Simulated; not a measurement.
# Charge state −1 of V_C in C (Fd-3m)

Aim: the structure, spin and electronic states of V_C in C (Fd-3m) with charge −1. The model is a cell of 128 host atoms with 1 C taken out.

Program: an electronic-structure code. Level of theory: plane-wave PAW DFT, PBEsol; relaxation and single points of a defect supercell at fixed charge in a uniform background. Results are calculated unless marked as measured.

## Step 1: The structure

The cell holds 127 atoms: 127 C. Its edges and angles: a = 10.052 Å, b = 10.052 Å, c = 10.052 Å, α = 60.0°, β = 60.0°, γ = 60.0°. It derives from C (space group Fd-3m). Nearest the centre at fractional (0.500, 0.500, 0.500): C85 at 1.54 Å, C54 at 1.54 Å, C78 at 1.54 Å, C84 at 1.54 Å, C77 at 2.51 Å, C53 at 2.51 Å, C55 at 2.51 Å, C83 at 2.51 Å. The cell carries charge −1.

Known beforehand: the electronic dielectric constant, 5.87, and the static one, 5.87, from a response run on this crystal (DFPT, PBEsol) at that run's own cell.

The cell's shortest repeat is 10.1 Å.

Spin is on, and the cell's moment is fixed at 1 μB.

## Step 2: Relaxing the atoms, PBEsol

Each atom starts 0.05 Å or so off its site in a random direction: a symmetric start keeps its symmetry, and would miss off-centre moves and Jahn–Teller distortions. Forces are taken at one point at (¼, ¼, ¼). The cell holds 1 electron more than the neutral one, with a uniform background that keeps it neutral on the whole. The electron count is odd, so at least one spin is unpaired; this run locks the moment at 1 μB.

qm1_M1.relax/input.yaml

```yaml
crystal:
  lattice:
    - [0.0, 1.77688093, 1.77688093]
    - [1.77688093, 0.0, 1.77688093]
    - [1.77688093, 1.77688093, 0.0]
  atoms:
    - { symbol: C, position: [0.0, 0.0, 0.0] }
    - { symbol: C, position: [0.25, 0.25, 0.25] }
  supercell: [4, 4, 4]
  defects: [{ vacancy: 84 }]
total_charge: -1
basis:
  ecutwfc: 420
  xc_grid: 2
hamiltonian:
  xc: pbesol
  pseudopotentials: { kind: paw, paw: { folder: soft_1 }, xc_functional: pbe }
kpoints:
  mp_grid: { grid: [1, 1, 1], shift: [0.25, 0.25, 0.25] }
magnetization:
  spin_polarized: true
  initial_magnetization: 1
  spin_locking: { lock_magnetization: hard }
scf:
  occupations: { method: fixed }
  max_iter: 100
output:
  forces: true
  charged_corrections: { epsilon: 5.87, static_epsilon: 5.87 }
relax:
  f_tol: 0.02
  max_steps: 80
  random_displacement: { amplitude: 0.05, seed: 2442 }
checkpoint:
  write: "../qm1_M1.relax.run"
  compress: false
  write_wavefunctions: true
  write_every: 100000
```

Run with:

```console
> dft run input.yaml --threads 8 --pin off --max-ram 15073MiB --backend cpu --events-out ev --progress --plain --runs-dir out
```

Numbers of over 12 decimals in the logs are rounded to 6 here.

Log:

```text
[... repeated set-up lines and file paths are left out, and long positions are rounded to six places ...]
Engine: dft, aarch64-unknown-linux-gnu
Pseudopotentials: kind: paw
Pseudopotential: C, paw, valence charge 4, recommended cutoff 420 eV (normal), soft_1/C.paw
Functional definition: PBEsol
  exchange = pbesol_x
  correlation = pbesol_c
Crystal: 127 atoms, lattice volume = 718.100 Å³
Basis set: ecut = 420 eV, 14163 PW (Γ), exchange–correlation on 144×144×144 points (8 copies of the dense FFT grid, shifted against one another)
Bands: 382, of which v1, the nominal top of the filled ones, is band 255 counted from 1 (254 counted from 0)
Symmetry: 1 space group operations
k-points: 1
Non-local potential: C, projectors of the file, l = 0: 2, l = 1: 2, l = 2: 1
PAW form: soft (Blöchl's): semilocal exchange-correlation on the pseudo side does not see the compensation charge
PAW frozen core: C, regenerated for the run's functional, and the local potential with it (the file was generated under x = pbe(κ = 0.804, μ = 0.219515), c = pbe(β = 0.066725))
PAW one-centre angular grid: C, 110 points (default); XC on 64 Gauss nodes
Initial density: superposition of atomic densities (chi_scale 0.1, normalization cell)
Starting moments: Σ|m| = 1 μB on 127 of 127 sites
Initial wavefunctions: pseudopotential atomic-orbital guess
Functional: x = pbesol(κ = 0.804, μ = 0.123457), c = pbesol(β = 0.046)
SCF iter   1: F=—  HF=-31330.332735 eV  |F-HF|=—  |Δ(HF+E_count)|=         —  Δρ=6.99e-2 (↑6.99e-2 ↓6.97e-2)  dr2=9.81e1  dr2_m=2.38e-1  M=1.000 μB ∫|m|=1.004 μB  β_m=0.30  ethr=3.10e-3  ⟨swp⟩=5.0  Hψ=2592  notcnv=0  defer=238
preconditioner: auto → Resta (q_TF=auto, 2.576 Å⁻¹)  ε∞=4.3  [insulator: Δε(μ)=0.130 eV  Ē_g=17.141 eV  n_scr=180 (ndim 8)  ℏωp=31.3 eV  f_vac=0.000  ε∞_Penn≈4.3]
spin=Collinear: Resta preconditioning applied to the charge; magnetization (m = ρ↑ − ρ↓) channel mixes plain (no charge-response kernel on spin).
SCF iter   2: F=—  HF=-31312.952522 eV  |F-HF|=—  |Δ(HF+E_count)|=    1.74e1  Δρ=5.16e-2 (↑5.16e-2 ↓5.11e-2)  dr2=5.50e1  dr2_m=2.33e-1  M=1.000 μB ∫|m|=1.137 μB  β_m=0.65  ethr=3.10e-3  ⟨swp⟩=3.0  Hψ=1296  notcnv=0  defer=248
SCF iter   3: F=—  HF=-31304.689899 eV  |F-HF|=—  |Δ(HF+E_count)|=    8.26e0  Δρ=3.32e-2 (↑3.32e-2 ↓3.02e-2)  dr2=4.35e1  dr2_m=8.69e-2  M=1.000 μB ∫|m|=1.146 μB  β_m=0.53  ethr=3.10e-3  ⟨swp⟩=3.5  Hψ=1855  notcnv=0  defer=241
SCF iter   4: F=—  HF=-31296.598390 eV  |F-HF|=—  |Δ(HF+E_count)|=    8.09e0  Δρ=2.08e-2 (↑2.08e-2 ↓1.80e-2)  dr2=1.62e1  dr2_m=1.14e-1  M=1.000 μB ∫|m|=1.212 μB  β_m=0.65  ethr=3.10e-3  ⟨swp⟩=4.0  Hψ=1336  notcnv=0  defer=244
SCF iter   5: F=—  HF=-31293.445162 eV  |F-HF|=—  |Δ(HF+E_count)|=    3.15e0  Δρ=1.02e-2 (↑1.02e-2 ↓8.31e-3)  dr2=3.23e0  dr2_m=6.18e-2  M=1.000 μB ∫|m|=1.375 μB  β_m=0.82  ethr=3.10e-3  ⟨swp⟩=3.0  Hψ=820  notcnv=0  defer=251
SCF iter   6: F=—  HF=-31293.301871 eV  |F-HF|=—  |Δ(HF+E_count)|=   1.43e-1  Δρ=9.63e-3 (↑8.42e-3 ↓9.63e-3)  dr2=3.48e0  dr2_m=3.72e-2  M=1.000 μB ∫|m|=1.235 μB  β_m=0.57  ethr=6.34e-4  ⟨swp⟩=3.0  Hψ=819  notcnv=0  defer=251
SCF iter   7: F=—  HF=-31293.473647 eV  |F-HF|=—  |Δ(HF+E_count)|=   1.72e-1  Δρ=1.06e-2 (↑1.06e-2 ↓8.96e-3)  dr2=4.37e0  dr2_m=1.03e-2  M=1.000 μB ∫|m|=1.428 μB  β_m=0.70  ethr=6.34e-4  ⟨swp⟩=3.0  Hψ=611  notcnv=0  defer=251
SCF iter   8: F=—  HF=-31293.165009 eV  |F-HF|=—  |Δ(HF+E_count)|=   3.09e-1  Δρ=5.13e-3 (↑5.13e-3 ↓3.90e-3)  dr2=1.40e-1  dr2_m=1.18e-1  M=1.000 μB ∫|m|=2.007 μB  β_m=0.85  ethr=6.34e-4  ⟨swp⟩=2.0  Hψ=660  notcnv=0  defer=238
SCF iter   9: F=—  HF=-31293.295082 eV  |F-HF|=—  |Δ(HF+E_count)|=   1.30e-1  Δρ=2.75e-3 (↑2.75e-3 ↓2.08e-3)  dr2=1.49e-2  dr2_m=3.70e-2  M=1.000 μB ∫|m|=2.240 μB  β_m=0.92  ethr=2.76e-5  ⟨swp⟩=3.0  Hψ=1066  notcnv=0  defer=251
SCF iter  10: F=—  HF=-31293.379711 eV  |F-HF|=—  |Δ(HF+E_count)|=   8.46e-2  Δρ=2.85e-3 (↑2.85e-3 ↓6.91e-4)  dr2=9.11e-2  dr2_m=1.50e-2  M=1.000 μB ∫|m|=2.529 μB  β_m=0.96  ethr=2.93e-6  ⟨swp⟩=4.5  Hψ=1123  notcnv=0  defer=251
SCF iter  11: F=—  HF=-31293.388466 eV  |F-HF|=—  |Δ(HF+E_count)|=   8.76e-3  Δρ=2.88e-3 (↑2.88e-3 ↓6.94e-4)  dr2=6.81e-2  dr2_m=1.93e-2  M=1.000 μB ∫|m|=2.528 μB  β_m=0.39  ethr=2.93e-6  ⟨swp⟩=3.0  Hψ=1289  notcnv=0  defer=251
SCF iter  12: F=—  HF=-31293.425937 eV  |F-HF|=—  |Δ(HF+E_count)|=   3.75e-2  Δρ=2.38e-3 (↑2.38e-3 ↓3.46e-4)  dr2=5.98e-2  dr2_m=1.03e-2  M=1.000 μB ∫|m|=2.634 μB  β_m=0.21  ethr=2.93e-6  ⟨swp⟩=3.0  Hψ=1061  notcnv=0  defer=251
SCF iter  13: F=—  HF=-31293.447023 eV  |F-HF|=—  |Δ(HF+E_count)|=   2.11e-2  Δρ=1.36e-3 (↑1.36e-3 ↓1.24e-3)  dr2=5.83e-2  dr2_m=1.35e-3  M=1.000 μB ∫|m|=2.747 μB  β_m=0.60  ethr=2.93e-6  ⟨swp⟩=3.5  Hψ=1064  notcnv=0  defer=251
SCF iter  14: F=—  HF=-31293.443025 eV  |F-HF|=—  |Δ(HF+E_count)|=   4.00e-3  Δρ=1.01e-3 (↑6.46e-4 ↓1.01e-3)  dr2=2.86e-2  dr2_m=3.93e-4  M=1.000 μB ∫|m|=2.760 μB  β_m=0.80  ethr=2.93e-6  ⟨swp⟩=2.5  Hψ=893  notcnv=0  defer=248
SCF iter  15: F=—  HF=-31293.425732 eV  |F-HF|=—  |Δ(HF+E_count)|=   1.73e-2  Δρ=1.27e-3 (↑1.27e-3 ↓6.17e-4)  dr2=6.78e-3  dr2_m=5.67e-3  M=1.000 μB ∫|m|=2.678 μB  β_m=0.74  ethr=2.93e-6  ⟨swp⟩=3.5  Hψ=1063  notcnv=0  defer=251
SCF iter  16: F=—  HF=-31293.435117 eV  |F-HF|=—  |Δ(HF+E_count)|=   9.39e-3  Δρ=2.42e-4 (↑2.42e-4 ↓2.22e-4)  dr2=1.94e-4  dr2_m=3.16e-4  M=1.000 μB ∫|m|=2.735 μB  β_m=0.79  ethr=1.33e-6  ⟨swp⟩=3.0  Hψ=1175  notcnv=0  defer=251
SCF iter  17: F=—  HF=-31293.435578 eV  |F-HF|=—  |Δ(HF+E_count)|=   4.60e-4  Δρ=1.13e-4 (↑1.13e-4 ↓9.92e-5)  dr2=3.53e-5  dr2_m=6.84e-5  M=1.000 μB ∫|m|=2.752 μB  β_m=0.83  ethr=3.81e-8  ⟨swp⟩=4.0  Hψ=1367  notcnv=0  defer=251
SCF iter  18: F=—  HF=-31293.435699 eV  |F-HF|=—  |Δ(HF+E_count)|=   1.21e-4  Δρ=2.53e-5 (↑2.53e-5 ↓1.41e-5)  dr2=6.50e-6  dr2_m=1.73e-6  M=1.000 μB ∫|m|=2.748 μB  β_m=0.77  ethr=1.96e-9  ⟨swp⟩=2.0  Hψ=2485  notcnv=0
SCF iter  19: F=-31293.435701 eV  HF=-31293.435701 eV  |F-HF|=1.47e-8  |Δ(HF+E_count)|=   2.50e-6  Δρ=7.16e-6 (↑3.71e-6 ↓7.16e-6)  dr2=2.36e-7  dr2_m=1.58e-7  M=1.000 μB ∫|m|=2.746 μB  ethr=1.28e-9  ⟨swp⟩=4.0  Hψ=1739  notcnv=0
SCF 1 converged in 19 iterations: F = -31293.435701 eV  dr2 = 2.36e-7
  greatest PAW one-centre occupation: 0.679 electrons in one spin orbital (limit 2), on the C atom at site 83 (counted from 0), in its partial waves of l = 0
relax step   1: F+E_penalty+E_count = -31293.43570137 eV  Δ(F+E_penalty+E_count) = +0.000e0 eV  max|allowed force component| = 3.389e0 eV/Å  Δτ_max = 0.0000 Å  (19 SCF iters, dr2 threshold 1.00e-5 eV, accepted)
[... the SCF cycles and remarks between the steps are left out from here to the last step ...]
relax step   2: F+E_penalty+E_count = -31299.76256877 eV  Δ(F+E_penalty+E_count) = -6.327e0 eV  max|allowed force component| = 1.629e0 eV/Å  Δτ_max = 0.0953 Å  (6 SCF iters, dr2 threshold 1.00e-4 eV, accepted)
relax step   3: F+E_penalty+E_count = -31301.25305315 eV  Δ(F+E_penalty+E_count) = -1.490e0 eV  max|allowed force component| = 1.196e-1 eV/Å  Δτ_max = 0.0452 Å  (6 SCF iters, dr2 threshold 1.00e-4 eV, accepted)
relax step   4: F+E_penalty+E_count = -31301.18621613 eV  Δ(F+E_penalty+E_count) = +6.684e-2 eV  max|allowed force component| = 9.032e-1 eV/Å  Δτ_max = 0.0413 Å  (8 SCF iters, dr2 threshold 8.95e-7 eV, rejected (line search))
relax step   5: F+E_penalty+E_count = -31301.25669247 eV  Δ(F+E_penalty+E_count) = -3.639e-3 eV  max|allowed force component| = 2.082e-2 eV/Å  Δτ_max = 0.0073 Å  (9 SCF iters, accepted)
SCF iter   1: F=—  HF=-31301.257543 eV  |F-HF|=—  |Δ(HF+E_count)|=         —  Δρ=6.26e-5 (↑6.09e-5 ↓6.26e-5)  dr2=6.15e-5  dr2_m=2.50e-6  M=1.000 μB ∫|m|=2.788 μB  β_m=0.30  ethr=1.12e-7  ⟨swp⟩=4.0  Hψ=1441  notcnv=0  defer=251
SCF iter   2: F=—  HF=-31301.256833 eV  |F-HF|=—  |Δ(HF+E_count)|=   7.10e-4  Δρ=4.33e-5 (↑4.22e-5 ↓4.33e-5)  dr2=2.61e-5  dr2_m=1.33e-6  M=1.000 μB ∫|m|=2.788 μB  β_m=0.60  ethr=1.21e-8  ⟨swp⟩=1.5  Hψ=781  notcnv=0  defer=240
SCF iter   3: F=—  HF=-31301.256827 eV  |F-HF|=—  |Δ(HF+E_count)|=   6.16e-6  Δρ=6.33e-6 (↑6.09e-6 ↓6.33e-6)  dr2=7.37e-7  dr2_m=3.62e-8  M=1.000 μB ∫|m|=2.788 μB  β_m=0.67  ethr=5.13e-9  ⟨swp⟩=2.5  Hψ=950  notcnv=0  defer=240
SCF iter   4: F=-31301.256827 eV  HF=-31301.256827 eV  |F-HF|=3.15e-8  |Δ(HF+E_count)|=   1.06e-7  Δρ=1.79e-6 (↑1.45e-6 ↓1.79e-6)  dr2=6.93e-8  dr2_m=2.19e-9  M=1.000 μB ∫|m|=2.788 μB  ethr=1.96e-11  ⟨swp⟩=4.0  Hψ=1891  notcnv=0
SCF 6 converged in 4 iterations: F = -31301.256827 eV  dr2 = 6.93e-8
relax step   6: F+E_penalty+E_count = -31301.25682691 eV  Δ(F+E_penalty+E_count) = -1.344e-4 eV  max|allowed force component| = 3.776e-3 eV/Å  Δτ_max = 0.0009 Å  (4 SCF iters, accepted)
NSCF: frozen V_eff on 1 k-points
the band table was solved once a step of the walk had ended and its energy, with any forces and stress, was formed, with the checks that follow a solve (3759 applications of the Hamiltonian). They found nothing against the state; [...]
SCF converged after 4 iterations
Magnetization: 1.0000 μB (255.0000 up, 254.0000 down)
Absolute magnetization: 2.7938 μB (∫|ρ↑−ρ↓|, with the PAW one-centre terms)
Spin contamination: 0.9825 ħ² per cell (⟨S²⟩ above its minimum at these occupations)
Per-site moments (μB) at R_I (Å): [(-6.77920885589914e-5, 0.634739), (0.000342303, 0.634659), (-4.056879073690208e-5, 0.634659), [... 124 left out ...]
Free energy (F): -31301.256827 eV
Harris-Foulkes:  -31301.256827 eV  (|F-HF|=3.15e-8)
Internal energy: -31301.256827 eV  (E = F + TS)
E sigma→0 (E₀):  -31301.256827 eV
Fermi energy:    15.194616 (↑ 15.111442, ↓ 15.194616) eV
--- Per-component energies (eV) ---
  E_band       = 2210.832452
  E_kinetic    = 11465.173732
  E_local      = -7191.644747  (includes V_loc(G=0)·N_el)
  E_nonlocal   = 2922.093338
  E_hartree    = 1745.678205
  E_xc         = -6037.212734
  E_vxc        = -7480.082142  (∫ρ·V_xc dr)
  E_paw        = -12205.446877  (= ΣΔE_a)
  E_vpaw       = -996.065007  (= ΣTr[D̂ρ^β])
  E_aug_tail   = 0.002595  (compensation charges beyond the density's cutoff)
  E_ewald      = -22002.580101
  E_core_change = 2.679762  (= ΣΔE_core)
  E_smearing   = -0.000000  (= −TS)
  E_closure    = -0.000000  (closes the sum)
  E_deformation_potential = -21.637893  (in the stress; not in F)
  Σ components = -31301.256827   (vs F -31301.256827, Δ=0.00e0)
--- Forces (eV/Å), atoms counted from 1 ---
  atom   1  C      0.00051641    -0.00131936    -0.00064299
  atom   2  C     -0.00023543     0.00100388     0.00021256
  [... 50 atoms left out ...]
  atom  53  C      0.00054655    -0.00178641    -0.00290445
  atom  54  C     -0.00225678     0.00216343     0.00205810
  atom  55  C      0.00074674    -0.00062303    -0.00267549
  [... 5 atoms left out ...]
  atom  61  C      0.00201795    -0.00258627    -0.00245593
  [... 16 atoms left out ...]
  atom  78  C     -0.00197787     0.00061562     0.00165740
  atom  79  C      0.00016941     0.00086112    -0.00063590
  [... 4 atoms left out ...]
  atom  84  C     -0.00267947    -0.00104053    -0.00023243
  atom  85  C     -0.00001092     0.00377571     0.00141117
  [... 6 atoms left out ...]
  atom  92  C     -0.00037453    -0.00051928    -0.00062921
  [... 15 atoms left out ...]
  atom 108  C     -0.00033926     0.00174054    -0.00107608
  [... 19 atoms left out ...]
  max |Σ_I F_I| component: 5.59e-5 eV/Å
--- Charged-cell corrections in eV (Makov–Payne, q = -1.000 e, ε = 5.870) ---
  F (periodic)     = -31301.256827  (uncorrected; the corrections below are reported, never added to it)
  E_corr1          = +0.395605  (monopole, q²α_M/2εL)
  F Makov-Payne    = -31300.861222  (F + E_corr1; no measured alignment; for a localised charge, not one spread in a band: unchecked)
  no potential alignment in this run, which stands beside a crystal: run the host's input off dft write-host-input, and read the two finished runs by dft place-levels (neither reads a slab, a wire or a sheet, whose cell leaves a vacuum)
--- Band table (eV) ---
  k-point 0 ↑: bands = ["-8.2147", "-7.3494", "-6.7979", "-6.7963", [... 374 left out ...] "24.1691", "24.3168", "24.3184", "24.3277"]
  k-point 0 ↓: bands = ["-8.2098", "-7.3451", "-6.7983", "-6.7908", [... 374 left out ...] "24.1914", "24.3209", "24.3216", "24.3299"]
--- Relaxed structure (6 steps of the walk, 5 accepted, 0 SCFs on fresh bases) ---
  F+E_penalty+E_count = -31301.25682691 eV   max|allowed force component| = 3.776e-3 eV/Å
  atoms:
    - { symbol: C, position: [-0.000375, 0.000467, -0.000371] }
    - { symbol: C, position: [0.062164, 0.063079, 0.062240] }
    [... 50 atoms left out ...]
    - { symbol: C, position: [0.249511, 0.500957, 0.500117] }
    - { symbol: C, position: [0.295924, 0.567908, 0.567073] }
    - { symbol: C, position: [0.250404, 0.500680, 0.748015] }
    [... 5 atoms left out ...]
    - { symbol: C, position: [0.250411, 0.748849, 0.499840] }
    [... 16 atoms left out ...]
    - { symbol: C, position: [0.566077, 0.301062, 0.566667] }
    - { symbol: C, position: [0.500106, 0.251337, 0.748013] }
    [... 4 atoms left out ...]
    - { symbol: C, position: [0.566077, 0.567501, 0.300243] }
    - { symbol: C, position: [0.567401, 0.566597, 0.565746] }
    [... 6 atoms left out ...]
    - { symbol: C, position: [0.500609, 0.748121, 0.500072] }
    [... 15 atoms left out ...]
    - { symbol: C, position: [0.747643, 0.251600, 0.500283] }
    [... 19 atoms left out ...]
```

It took 3.9 min on 8 threads of Arm Neoverse N1, shared host; peak memory 3.3 GiB; 28 min of CPU time.

Relaxation path:

| step | energy less that of the first step (eV) | largest force component (eV/Å) |
| --- | --- | --- |
| 1 | 0.0000 | 3.3895 |
| 2 | -6.3269 | 1.6288 |
| 3 | -7.8174 | 0.1196 |
| 4 | -7.7505 | 0.9032 |
| 5 | -7.8210 | 0.0208 |
| 6 | -7.8211 | 0.0038 |

Relaxation step 4 was tried and not accepted.

The atoms that moved most (Å, from the sites as typed, ahead of the random displacement, the mean shift of all atoms taken out):

| atom | dx | dy | dz | length |
| --- | --- | --- | --- | --- |
| C54 | 0.069 | -0.080 | -0.080 | 0.133 |
| C85 | 0.051 | 0.063 | 0.063 | 0.102 |
| C78 | -0.053 | 0.060 | -0.057 | 0.098 |
| C84 | -0.053 | -0.057 | 0.060 | 0.098 |
| C86 | -0.014 | -0.010 | 0.010 | 0.020 |
| C92 | -0.014 | 0.010 | -0.010 | 0.020 |
| C83 | 0.012 | 0.010 | 0.008 | 0.018 |
| C77 | 0.012 | 0.008 | 0.010 | 0.018 |

The largest force component ends at 0.0038 eV/Å, within the tolerance of 0.02 eV/Å. The energy fell by 7.82 eV, counted from the randomly displaced start.

Neighbours of the ideal centre at the end:

| atom | distance (Å) |
| --- | --- |
| C78 | 1.633 |
| C85 | 1.639 |
| C84 | 1.639 |
| C54 | 1.675 |
| C108 | 2.493 |
| C86 | 2.493 |
| C77 | 2.495 |
| C79 | 2.496 |
| C114 | 2.497 |
| C92 | 2.497 |
| C83 | 2.500 |
| C116 | 2.501 |
| C55 | 2.501 |
| C90 | 2.505 |
| C61 | 2.505 |
| C53 | 2.512 |

[end of part 1 of 2]

[Logs are printed without paths, hosts, clocks, repeated set-up lines and the standing remarks that a program may print on its own settings, such as how far it seeks lower states.]

[Hosts, paths, dates, database ids (printed as entryN), source tags and the programs' standing remarks are cut or masked in the printed files.]

[A defect's name tells the site on which it was built; relaxed atoms can leave that site.]

[For some hosts the program warned that the k-mesh of the response run may be too coarse for force constants and the static dielectric constant; such warnings are not shown here.]
